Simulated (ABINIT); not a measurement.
# CdS (Greenockite): G0W0 with and without spin-orbit coupling, part 2 of 2

Wanted: the effect of spin-orbit coupling on the quasiparticle gap of CdS (Greenockite).

ABINIT 10.8.3; PBE and many-body steps on it, plane waves. Known limits of the many-body steps: not at the basis limit; screening head approximate; no spin-orbit coupling in some runs; coarse k mesh.

So far. Step 4 (Scalar-relativistic): The gap on the mesh goes from 1.18 eV to 2.09 eV, a correction of +0.92 eV. Step 5 (Empty states on the mesh, 3×3×2 mesh, 144 bands): On this mesh the gap is 1.159 eV.

The database entry behind the starting cell differs from later determinations by our own check (about 0.35 % long), so it need not match the best structure at ambient conditions.

## (7) With spin-orbit coupling

This step: G0W0 on PBE with spin-orbit coupling, plane waves, norm-conserving pseudopotentials.

run.abi

```
acell 3*1.0 Angstrom
rprim 
  4.149999999997 0.000000000001 0.000000000000
  -2.074999999999 3.594005425702 0.000000000000
  0.000000000000 0.000000000000 6.737000000000
ntypat 2
znucl 48 16
natom 4
typat 1 1 2 2
xred 
  0.333333333333 0.666666666667 0.000000000000
  0.666666666667 0.333333333333 0.500000000000
  0.333333333333 0.666666666667 0.375000000000
  0.666666666667 0.333333333333 0.875000000000
pp_dirpath "pseudos"
pseudos "Cd.upf, S.upf"
ecut 47
nspinor 2
ngkpt 3 3 2
nshiftk 1
shiftk 0 0 0
kptopt 1
chksymbreak 0
istwfk *1
occopt 1
irdwfk 1
optdriver 4
nband 132
gwcalctyp 0
ecutsigx 47
symsigma 0
nkptgw 1
kptgw 
  0.0000000000 0.0000000000 0.0000000000
bdgw 
  49 56
ecuteps 3
irdscr 1
ppmodel 1
indata_prefix "in"
outdata_prefix "out"
tmpdata_prefix "tmp"
```

Run with:

```
> OMP_NUM_THREADS=1 mpirun -n 8 abinit run.abi > log
```

Numbers of over 12 decimals in the logs are rounded to 6 here.

The program printed:

```text
.Version 10.8.3 of ABINIT. v10.8.2 released Aug 2026.

 Symmetries : space group P6_3 m c (#186); Bravais hP (primitive hexag.)
[... echo of the input left out ...]
== DATASET  1 ==================================================================
-   mpi_nproc: 8, omp_nthreads: 1 (-1 if OMP is not activated)

--- !DatasetInfo
iteration_state: {dtset: 1, }
dimensions: {natom: 4, nkpt: 6, mband: 132, nsppol: 1, nspinor: 2, nspden: 1, mpw: 10458, }
cutoff_energies: {ecut:  47.0, pawecutdg:  -1.0, }
electrons: {nelect:   5.20000000E+01, charge:   0.00000000E+00, occopt:   1.00000000E+00, tsmear:   1.00000000E-02, }

 SIGMA: Calculation of the GW corrections

 Based on a program developped by R.W. Godby, V. Olevano, G. Onida, and L. Reining.
 Incorporated in ABINIT by V. Olevano, G.-M. Rignanese, and M. Torrent.
.Using double precision arithmetic ; gwpc =  8

[... cell and pseudopotentials left out ...]
--------------------------------------------------------------------------------

 ==== K-mesh for the wavefunctions ====
 Number of points in the irreducible wedge :     6
[... list of points left out ...]
 Together with 12 symmetry operations and time-reversal symmetry
 yields    18 points in the full Brillouin Zone.

 ==== Q-mesh for screening function ====
 Number of points in the irreducible wedge :     6
[... list of points left out ...]
 Together with 12 symmetry operations and time-reversal symmetry
 yields    18 points in the full Brillouin Zone.

 vcoul_init : cutoff-mode = AUXILIARY_FUNCTION
 q-points for optical limit:   1
     1)      0.000010    0.000020    0.000030
 setmesh: FFT mesh size selected  =    45x   45x   80
          total number of points  =       162000

 Number of electrons calculated from density =   52.0000; Expected =   52.0000
[...]
number of symmetry operations                      12
 number of k-points in BZ                           18
 number of q-points in BZ                           18
 number of frequencies for dSigma/dE                 9
 frequency step for dSigma/dE [eV]                0.25
 number of omega for Sigma on real axis              0
 max omega for Sigma on real axis  [eV]           0.00
 zcut for avoiding poles [eV]                     0.10

 EPSILON^-1 parameters (SCR file):
 dimension of the eps^-1 matrix on file            159
 dimension of the eps^-1 matrix used               159
 number of plane-waves for wavefunctions         10383
 number of bands                                   132
 number of q-points in IBZ                           6
 number of frequencies                               2
 number of real frequencies                          1
 number of imag frequencies                          1

 matrix elements of self-energy operator (all in [eV])

 Perturbative Calculation

--- !SelfEnergy_ee
iteration_state: {dtset: 1, }
kpoint     : [   0.000,    0.000,    0.000, ]
spin       : 1
KS_gap     :    1.159
QP_gap     :    2.070
Delta_QP_KS:    0.911
data: !SigmaeeData |
     Band     E0 <VxcDFT>   SigX SigC(E0)      Z dSigC/dE  Sig(E)    E-E0       E
       49   4.260 -15.239 -18.152   2.843   0.786  -0.273 -15.294  -0.055   4.205
       50   4.260 -15.239 -18.152   2.843   0.786  -0.273 -15.294  -0.055   4.205
       51   4.279 -15.211 -18.139   2.850   0.786  -0.273 -15.272  -0.061   4.217
[...]
55   7.025 -11.017  -6.549  -3.207   0.817  -0.223  -9.986   1.031   8.056
       56   7.025 -11.017  -6.549  -3.207   0.817  -0.223  -9.986   1.031   8.056

== END DATASET(S) ==============================================================
================================================================================

 -outvars: echo values of variables after computation  --------
           etotal      0.0000000000E+00
            nband         132
             nkpt           6
          spgroup         186
 [... the other variables as echoed above ...]

 Calculation completed.
```

The job ended after 16 s (8 MPI ranks of Arm Neoverse V2, shared host; peak memory 3.1 GiB; 2.1 min of CPU time).

This step gave:

```
G0W0 gap on the points computed              : 2.070 eV
starting gap on the mesh                     : 1.159 eV
k of the valence top                         : 0, 0, 0
k of the conduction bottom                   : 0, 0, 0
Z at the valence top                         : 0.786
Z at the conduction bottom                   : 0.817
least direct G0W0 gap on the computed points : 2.070 eV
```

Against G0W0 in ABINIT (3×3×2 mesh, 66 bands, screening to 81.6 eV, Godby-Needs plasmon pole), the gap moves by −0.021 eV.

## (8) The runs together

Times are wall times on 8 MPI ranks of Arm Neoverse V2, shared host, good to a factor of about two. A run's time includes the screening step that it read.

```csv
run,mesh,bands,screening cutoff (eV),DFT gap (eV),gap on the mesh (eV),direct (eV),ε∞ used,time
scalar-relativistic,3×3×2,66,81.6,1.175,2.091,2.091,14.67,9.2 s
with spin-orbit coupling,3×3×2,132,81.6,1.159,2.070,2.070,14.69,58 s
```

## (9) Results

| Item | Value |
| --- | --- |
| scalar-relativistic | 2.091 eV |
| with spin-orbit coupling | 2.070 eV |
| known limits | not at the basis limit; screening head approximate; no spin-orbit coupling in some runs; coarse k mesh |

What this shows: With spin-orbit coupling: −0.021 eV against scalar-relativistic, −0.016 eV of it in the start. Bands and cutoff are finite, so the gap is not at the basis limit. The miss can reach some tenths of an eV and take either sign; the mesh is an error of its own. In the G0W0 runs levels were corrected at 1 k point alone, so a gap called «on the mesh» is the least over those, and an edge elsewhere would be missed. The 3×3×2 mesh is coarse for this cell, which bears on the long-range parts of exchange and screening. The long-wavelength limit of the screening leaves out the non-local commutator, which shifts ε∞.

[Paths, hosts, dates, memory and timing lines, banners, echoed tables and standing remarks are left out of the program output.]

[Logs are printed without paths, hosts, clocks, repeated set-up lines and the standing remarks that a program may print on its own settings, such as how far it seeks lower states.]

[Runs of the session that timed out or met a known fault of the program may be left out.]

[Hosts, paths, dates, database ids (printed as entryN), source tags and the programs' standing remarks are cut or masked in the printed files.]

[G0W0 gaps are taken among the corrected bands and points alone; a level outside them can change the order at an edge.]

[Where the unnamed code stands beside ABINIT at settings called matched, ABINIT's density can come from a denser mesh and the files from another edition; pairs whose starting gaps differed by over 0.03 eV were left out, so agreement reads better than it is.]
